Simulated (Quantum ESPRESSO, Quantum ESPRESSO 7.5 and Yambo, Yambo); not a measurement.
# How the form of the self-energy moves the gap of Te2Mo (2H monolayer)

Aim: compare treatments of exchange, screening and correlation for the gap of Te2Mo (2H monolayer).

Method: PBE and many-body steps on it, plane waves, in Quantum ESPRESSO 7.5 and Yambo 5.3.0.

**Experimental background.**

- Gap 1.352 ± 0.003 eV: free-particle direct gap at K; magneto-absorption of Rydberg excitons; 4 K; monolayer (exfoliated monolayer encapsulated in hBN; kappa assumed 4.4) (“Revealing exciton masses and dielectric properties of monolayer semiconductors with high magnetic fields”, 2019, pmc:6744484).

- Gap 1.175 eV: optical gap, A:1s exciton energy at zero field; optical transmission; 4 K; monolayer (exfoliated monolayer encapsulated in hBN) (“Revealing exciton masses and dielectric properties of monolayer semiconductors with high magnetic fields”, 2019, pmc:6744484).

- Gap 1.9 eV: quasiparticle gap from dI/dV spectrum; scanning tunneling spectroscopy; 9 K; monolayer (MBE-grown monolayer on HOPG, 1H domain) on HOPG (“Electronic Janus lattice and kagome-like bands in coloring-triangular MoTe2 monolayers”, 2023, pmc:10562484).

- Gap 1.1 eV: direct optical gap (A exciton) from PL; photoluminescence; 300 K; monolayer (exfoliated monolayer on 90 nm SiO2/Si) on SiO2/Si (“Direct versus indirect band gap emission and exciton-exciton annihilation in atomically thin molybdenum ditelluride (MoTe2)”, 2016, arxiv:1602.03071).

## Step 1: Set-up

The cell holds 3 atoms: 1 Mo and 2 Te. Cell: a = 3.560 Å, b = 3.560 Å, c = 17.000 Å, α = 90.0°, β = 90.0°, γ = 120.0°. Vacuum lies along c.

The structure was relaxed with PBE. The runs that relaxed it are not among those shown. Spin-orbit coupling is left out unless a step names it.

## Step 2: Empty states on the mesh, 6×6×1 mesh, 279 bands

This step: Quantum ESPRESSO 7.5; DFT, PBE, plane waves, norm-conserving pseudopotentials.

The sums over transitions need many empty states on a uniform mesh; this step solves for them.

Input file pw.in:

```
&control
  calculation = 'nscf'
  prefix = 'x'
  outdir = 'o'
  pseudo_dir = 'pseudo'
/
&system
  ibrav = 0
  nat = 3
  ntyp = 2
  ecutwfc = 88.0
  nbnd = 279
  force_symmorphic = .true.
/
&electrons
  conv_thr = 1e-9
  electron_maxstep = 80
  diago_full_acc = .true.
  diago_thr_init = 5e-6
/
ATOMIC_SPECIES
  Mo 95.95 Mo.upf
  Te 127.6 Te.upf
CELL_PARAMETERS angstrom
  3.5604220229 -0.0000000002 0.0000000000
  -1.7802110113 3.0834159202 0.0000000000
  0.0000000000 0.0000000000 17.0000000000
ATOMIC_POSITIONS crystal
  Mo 0.3333333333 0.6666666667 0.5000000000
  Te 0.6666666667 0.3333333333 0.6064934468
  Te 0.6666666667 0.3333333333 0.3935065532
K_POINTS automatic
  6 6 1 0 0 0
```

Started as:

```console
$ OMP_NUM_THREADS=1 mpirun -n 4 pw.x -nk 4 -in pw.in > pw.out
```

The program printed:

```text
Program PWSCF v.7.5 starts

     This program is part of the open-source Quantum ESPRESSO suite
     for quantum simulation of materials; please cite
         "P. Giannozzi et al., J. Phys.:Condens. Matter 21 395502 (2009);
         "P. Giannozzi et al., J. Phys.:Condens. Matter 29 465901 (2017);
         "P. Giannozzi et al., J. Chem. Phys. 152 154105 (2020);
     in publications or presentations arising from this work. More details at

     Atomic positions and unit cell read from directory:
     o/x.save/

     Message from routine setup:
[...]
22.8117  22.8600  23.1516  23.3295  23.8069  24.4391  24.6463  24.9279
     [... 23 further rows ...]
    66.2498  66.5808  66.6600  66.9324  66.9787  67.3110  67.7152  67.8613
    68.2847  68.4269  68.5847  68.8528  69.2028  69.2127  69.3393

          k =-0.0000-0.5774 0.0000 ( 17560 PWs)   bands (ev):

     [... further k-points ...]

     highest occupied, lowest unoccupied level (ev):     2.6091    3.6787

     XML data file, pseudopotentials, collected wavefunctions

=------------------------------------------------------------------------------=
   JOB DONE.
=------------------------------------------------------------------------------=
```

Elapsed: 4.1 min, on 4 MPI ranks of Intel Xeon Platinum 8259CL at 2.50GHz (Skylake/Cascade Lake), shared host; peak memory 2 GiB; 16 min of CPU time.

This step gave:

```yaml
gap: 1.070 eV
k_of_the_valence_top: 0.3333, 0.3333, 0
k_of_the_conduction_bottom: 0.3333, 0.3333, 0
least_direct_gap: 1.070 eV
k_points_computed: 7
lowest_point_of_the_top_converged_band_above_the_valence_top: 65.7151 eV
```

On this mesh the gap is 1.070 eV.

The density comes from a self-consistent run that is not shown.

## Step 3: Conversion and set-up

This step: Yambo 5.3.0; conversion and set-up on PBE, plane waves, norm-conserving pseudopotentials.

The states are converted to the many-body program's format and the q mesh is built.

Started as:

```console
$ (cd o/x.save; p2y > p2y.log; mv SAVE ../..); yambo > setup.log
```

The program printed:

```text
 Yambo, version 5.3.0

 [02] CORE Variables Setup
 =========================

  [02.01] Unit cells
  ==================

  Cell kind             :  HCP
  Atoms in the cell     :  Mo  Te
  number of Mo atoms    :  1
  number of Te atoms    :  2

  List of atomic masses
  Mass of Mo    :  95.95000
  Mass of Te    :  127.6000

  List of atomic coordinates    : [cc]
  Mo1       : -0.14744E-09   3.8845       16.063      order 1
  Te1       :   3.36411   1.94227  19.48381  order 2
  Te2       :   3.36411   1.94227  12.64153  order 3

[...]
BZ  Q-points                                      :   36

 K/Q-points units:
 rlu = crystal or reduced units; cc = cartesian coordinates; iku = interal k-units

 Q [1]          [rlu]:  0.000000  0.000000  0.000000
 Q [2]          [rlu]:  0.11421E-16  0.16667       0.0000
 Q [3]          [rlu]:  0.22841E-16  0.33333       0.0000
 Q [4]          [rlu]: -0.34262E-16 -0.50000       0.0000
 Q [5]          [rlu]:  0.166667  0.166667  0.000000
 Q [6]          [rlu]:  0.166667  0.333333  0.000000
 Q [7]          [rlu]:  0.333333  0.333333  0.000000

  [03.01] X indexes
  =================

   [03.01.01] Sigma indexes
   ========================

 [06] Game Over & Game summary
```

## Step 4: G0W0, Godby-Needs plasmon pole

G0W0 replaces the xc potential by the self-energy, built once from these orbitals. Only a window of levels is corrected, while the sums run over the empty bands that the input names.

This step: G0W0 on PBE, plane waves, norm-conserving pseudopotentials.

Input file gw2.in:

```
HF_and_locXC
gw0
dyson
ppa
em1d
rim_cut
rim_w
RandQpts= 3000000
RandGvec= 100 RL
CUTGeo= "slab z"
RandGvecW= 9 RL
EXXRLvcs= 88 Ry
VXCRLvcs= 352 Ry
Chimod= "HARTREE"
% BndsRnXp
 1 | 146 |
%
NGsBlkXp= 8 Ry
% LongDrXp
 1 | 1 | 0 |
%
% GbndRnge
 1 | 146 |
%
DysSolver= "n"
ExtendOut
PPAPntXp= 27.21138 eV
% QPkrange
 7 | 7 | 30 | 33 |
 1 | 1 | 30 | 33 |
%
```

Started as:

```console
$ OMP_NUM_THREADS=1 mpirun -n 4 yambo -F gw2.in -J gw2 -C gw2 > gw2.log
```

The program printed:

```text
 Yambo, version 5.3.0

 [02] CORE Variables Setup
 =========================

  [... cell, symmetries and grids as in the set-up ...]

  [02.05] Energies & Occupations
  ==============================

  [X] === General ===
  [X] Electronic Temperature                        :  0.000000  0.000000 [eV K]
  [X] Bosonic    Temperature                        :  0.000000  0.000000 [eV K]
  [X] Finite Temperature mode                       : no
  [X] El. density                                   :  0.33221E+24 [cm-3]
  [X] Fermi Level                                   :  2.609119 [eV]

  [X] === Gaps and Widths ===
  [X] Conduction Band Min                           :  1.069542 [eV]
  [X] Valence Band Max                              :  0.000000 [eV]
  [X] Filled Bands                                  :  31
  [X] Empty Bands                                   :   32  279
  [X] Direct Gap                                    :  1.069542 [eV]
  [X] Direct Gap localized at k                     :   7
  [X] Indirect Gap                                  :  1.069542 [eV]
  [X] Indirect Gap between kpts                     :   7   7
  [X] Last valence band width                       :  0.685568 [eV]
  [X] 1st conduction band width                     :  1.949223 [eV]

 [03] Transferred momenta grid and indexing
 ==========================================

 IBZ Q-points                                      :   7
 BZ  Q-points                                      :   36

 K/Q-points units:
 rlu = crystal or reduced units; cc = cartesian coordinates; iku = interal k-units

 Q [1]          [rlu]:  0.000000  0.000000  0.000000
 Q [2]          [rlu]:  0.11421E-16  0.16667       0.0000
 Q [3]          [rlu]:  0.22841E-16  0.33333       0.0000
 Q [4]          [rlu]: -0.34262E-16 -0.50000       0.0000
 Q [5]          [rlu]:  0.166667  0.166667  0.000000
 Q [6]          [rlu]:  0.166667  0.333333  0.000000
 Q [7]          [rlu]:  0.333333  0.333333  0.000000

 [04] Coloumb potential Random Integration (RIM)
 ===============================================

 Performing RIM of v_slab

  [04.01] RIM initialization
  ==========================

  * Diagonal components only detected *

  8 x (sBL volume)        :  0.043767 [a.u.]
  sBZ random points       :  3000000
  Points outside the sBZ  :  24000829
  RL volume               :  0.196952 [a.u.]
  Integrated volume       :  0.196945 [a.u.]

  [04.02] RIM integrals
  =====================

  Gamma point sphere radius             :  0.042199 [a.u.]
  Points outside the sphere             :  2398884
  [Int_sBZ(q=0) 1/q^2]*(Vol_sBZ)^(-1/3) =:  7.596760
                                 should be <:  7.795600

  Summary of Coulomb integrals for non-metallic bands |Q|[au] RIM/Bare

  Q [1] 0.100000E-4 0.974493 * Q [2] 0.179721 1.054535
  Q [5] 0.311285 1.038603 * Q [3] 0.359441 1.031589
  Q [6] 0.475496 1.019719 * Q [4] 0.539162 1.015333
  Q [7] 0.622570 1.011718
  Non-periodic chartesian directions : none
  Optical renormalization            :  32.12534 [au]
  Polarizability dimension           : length

 [05] Coloumb potential CutOffslab
 =================================

 Cut directionsZ
 Slab Cutoff:Z
 Symmetry test passed : yes

 [06] Dipoles
 ============

  [06.01] Setup: observables and procedures
  =========================================

  [WARNING] [x,Vnl] slows the Dipoles computation. To neglect it rename the ns.kb_pp file

 [07] Dynamic Dielectric Matrix (PPA)
 ====================================

 [WR./gw2//ndb.pp]---------------------------------------------------------------
  Brillouin Zone Q/K grids (IBZ/BZ)                :    7   36    7   36
  RL vectors                                       :  21041 [WF]
  Coulomb cutoff potential                         : slab z
  Electronic Temperature                           :  0.000000 [K]
  Bosonic    Temperature                           :  0.000000 [K]
  PPA    diel. fun.  energies                      : Perdew, Burke & Ernzerhof(X)+Perdew, Burke & Ernzerhof(C)
[...]
E_xc :  -97.55301 [Ry]

  Local XC kind (lXC) : Perdew, Burke & Ernzerhof(X)+Perdew, Burke & Ernzerhof(C)
  Non-Local XC kind (nlXC) : Hartree-Fock

  Corrections @ K [1] :  [eV]
 <30|nlXC|30> = -17.49109 -0.61384E-17 <30|lXC|30> = -16.55110  0.000000
 <31|nlXC|31> = -15.90856 -0.57207E-17 <31|lXC|31> = -15.08019  0.000000
 <32|nlXC|32> = -10.92092 -0.59939E-18 <32|lXC|32> = -14.99641  0.000000
 <33|nlXC|33> = -10.92091  0.14210E-18 <33|lXC|33> = -14.99641  0.000000

  Corrections @ K [7] :  [eV]
 <30|nlXC|30> = -16.77301  0.11433E-16 <30|lXC|30> = -14.57351  0.000000
 <31|nlXC|31> = -16.11349 -0.12214E-16 <31|lXC|31> = -15.90213 -0.59005E-17
 <32|nlXC|32> = -12.90984 -0.25167E-17 <32|lXC|32> = -16.95358  0.000000
 <33|nlXC|33> = -10.88178  0.11836E-17 <33|lXC|33> = -15.05143  0.94408E-16

  [08.01] Hartree-Fock occupations report
  =======================================

  [Hartree-Fock] === General ===
  [Hartree-Fock] Electronic Temperature             :  0.000000  0.000000 [eV K]
  [Hartree-Fock] Bosonic    Temperature             :  0.000000  0.000000 [eV K]
  [Hartree-Fock] Finite Temperature mode            : no
  [Hartree-Fock] El. density                        :  0.33221E+24 [cm-3]
  [Hartree-Fock] Fermi Level                        :  2.609119 [eV]

  [Hartree-Fock] === Gaps and Widths ===
  [Hartree-Fock] Conduction Band Min                :  1.302240 [eV]
  [Hartree-Fock] Valence Band Max                   : -0.211359 [eV]
  [Hartree-Fock] Filled Bands                       :  31
  [Hartree-Fock] Empty Bands                        :   32  279
  [Hartree-Fock] Direct Gap                         :  1.708775 [eV]
  [Hartree-Fock] Direct Gap localized at k          :   4
  [Hartree-Fock] Indirect Gap                       :  1.513599 [eV]
  [Hartree-Fock] Indirect Gap between kpts          :   7   5
  [Hartree-Fock] Last valence band width            :  1.064631 [eV]
  [Hartree-Fock] 1st conduction band width          :  5.792010 [eV]

 [09] Dyson equation: Newton solver
 ==================================

  [09.01] RIM-W interpolation
  ===========================

  [WARNING] RIM-W works only for 2D semiconductors with slab cutoff
  Found compatible q grid: 2D
  q_min[ 1 ]:  0.16667      0.18825E-11   0.0000     [rlu]
   0.166667  0.083333  0.000000 [iku]
  q_min[ 2 ]:  0.11421E-16  0.16667       0.0000     [rlu]
   0.10811E-10  0.16667       0.0000     [iku]
  G-vectors :   9
  G-vectors loaded:   63
  Number of interpolated frequencies:  2

  Evaluating coefficients q = 0
  Evaluating coefficients q = 0

  [09.02] RIM-W integrals
  =======================

  8 x (sBL volume)        :  0.043767 [a.u.]
  sBZ random points       :  3000000
  Points outside the sBZ  :  24000829
  RL volume               :  0.196952 [a.u.]
  Integrated volume       :  0.196945 [a.u.]

  [09.03] RIM integrals
  =====================

  Comparison between head Wc = W - v averages: < Wc > [au] RIM-W/RIM

   < -Wc [Q = 1] > 0.426731E-1 0.835357E-4 * < -Wc [Q = 2] > 0.005467 0.005284
   < -Wc [Q = 3] > 0.977425E-3 0.958979E-3 * < -Wc [Q = 4] > 0.333860E-3 0.330510E-3
   < -Wc [Q = 5] > 0.001418 0.001384 * < -Wc [Q = 6] > 0.470042E-3 0.464897E-3
   < -Wc [Q = 7] > 0.226220E-3 0.224705E-3

  Comparison between head Wc = W - v averages: < Wc > [au] RIM-W/RIM

   < -Wc [G = 1,G`=0] > 0.426731E-1 0.835357E-4 * < -Wc [G = 2,G`=0] >-0.002482 0.000000
   < -Wc [G = 3,G`=0] >-0.002482 0.000000 * < -Wc [G = 4,G`=0] >-0.370898E-4  0.00000
   < -Wc [G = 5,G`=0] >-0.370898E-4  0.00000 * < -Wc [G = 6,G`=0] > 0.180454E-3  0.00000
   < -Wc [G = 7,G`=0] > 0.180454E-3  0.00000 * < -Wc [G = 8,G`=0] >-0.188589E-4  0.00000
   < -Wc [G = 9,G`=0] >-0.188589E-4  0.00000

 [10] G0W0 (W PPA)
 =================

 [  GW  ] Bands range     :    1  146
 [GW/PPA] G damping       :  0.100000 [eV]

 QP @ state[ 1 ] K range:  1  1
 QP @ state[ 1 ] b range:   30   33
 QP @ state[ 2 ] K range:   7   7
 QP @ state[ 2 ] b range:   30   33

  Sc/G bands                                       :    1  146
  Sc/G damping                                     :  0.100000 ev
  Sc bands terminator                              : no
  Sx RL components                                 :  17489

  QP @ state[ 1 ] K range                          :  1  1
  QP @ state[ 1 ] b range                          :   30   33
  QP @ state[ 2 ] K range                          :   7   7
  QP @ state[ 2 ] b range                          :   30   33
  GF energies kind                                 : Perdew, Burke & Ernzerhof(X)+Perdew, Burke & Ernzerhof(C)
  GF WF`s kind                                     : Perdew, Burke & Ernzerhof(X)+Perdew, Burke & Ernzerhof(C)
  Xs energies kind                                 : Perdew, Burke & Ernzerhof(X)+Perdew, Burke & Ernzerhof(C)
  Xs WF`s kind                                     : Perdew, Burke & Ernzerhof(X)+Perdew, Burke & Ernzerhof(C)

 [14] Game Over & Game summary
```

Hardware: 4 MPI ranks.

Numbers from this step:

- G0W0 gap on the points computed: 1.731 eV
- starting gap on the mesh: 1.070 eV
- k of the valence top: 0.3333, 0.3333, 0
- k of the conduction bottom: 0.3333, 0.3333, 0
- least direct G0W0 gap on the computed points: 1.731 eV
- Z at the valence top: 0.7216
- Z at the conduction bottom: 0.7151

The gap on the mesh goes from 1.07 eV to 1.73 eV, a correction of +0.66 eV.

(Continued in part 2 of 2.)

[Paths, hosts, dates, memory and timing lines, banners, echoed tables and standing remarks are left out of the program output.]

[Logs are printed without paths, hosts, clocks, repeated set-up lines and the standing remarks that a program may print on its own settings, such as how far it seeks lower states.]

[Runs of the session that timed out or met a known fault of the program may be left out.]

[Hosts, paths, dates, database ids (printed as entryN), source tags and the programs' standing remarks are cut or masked in the printed files.]
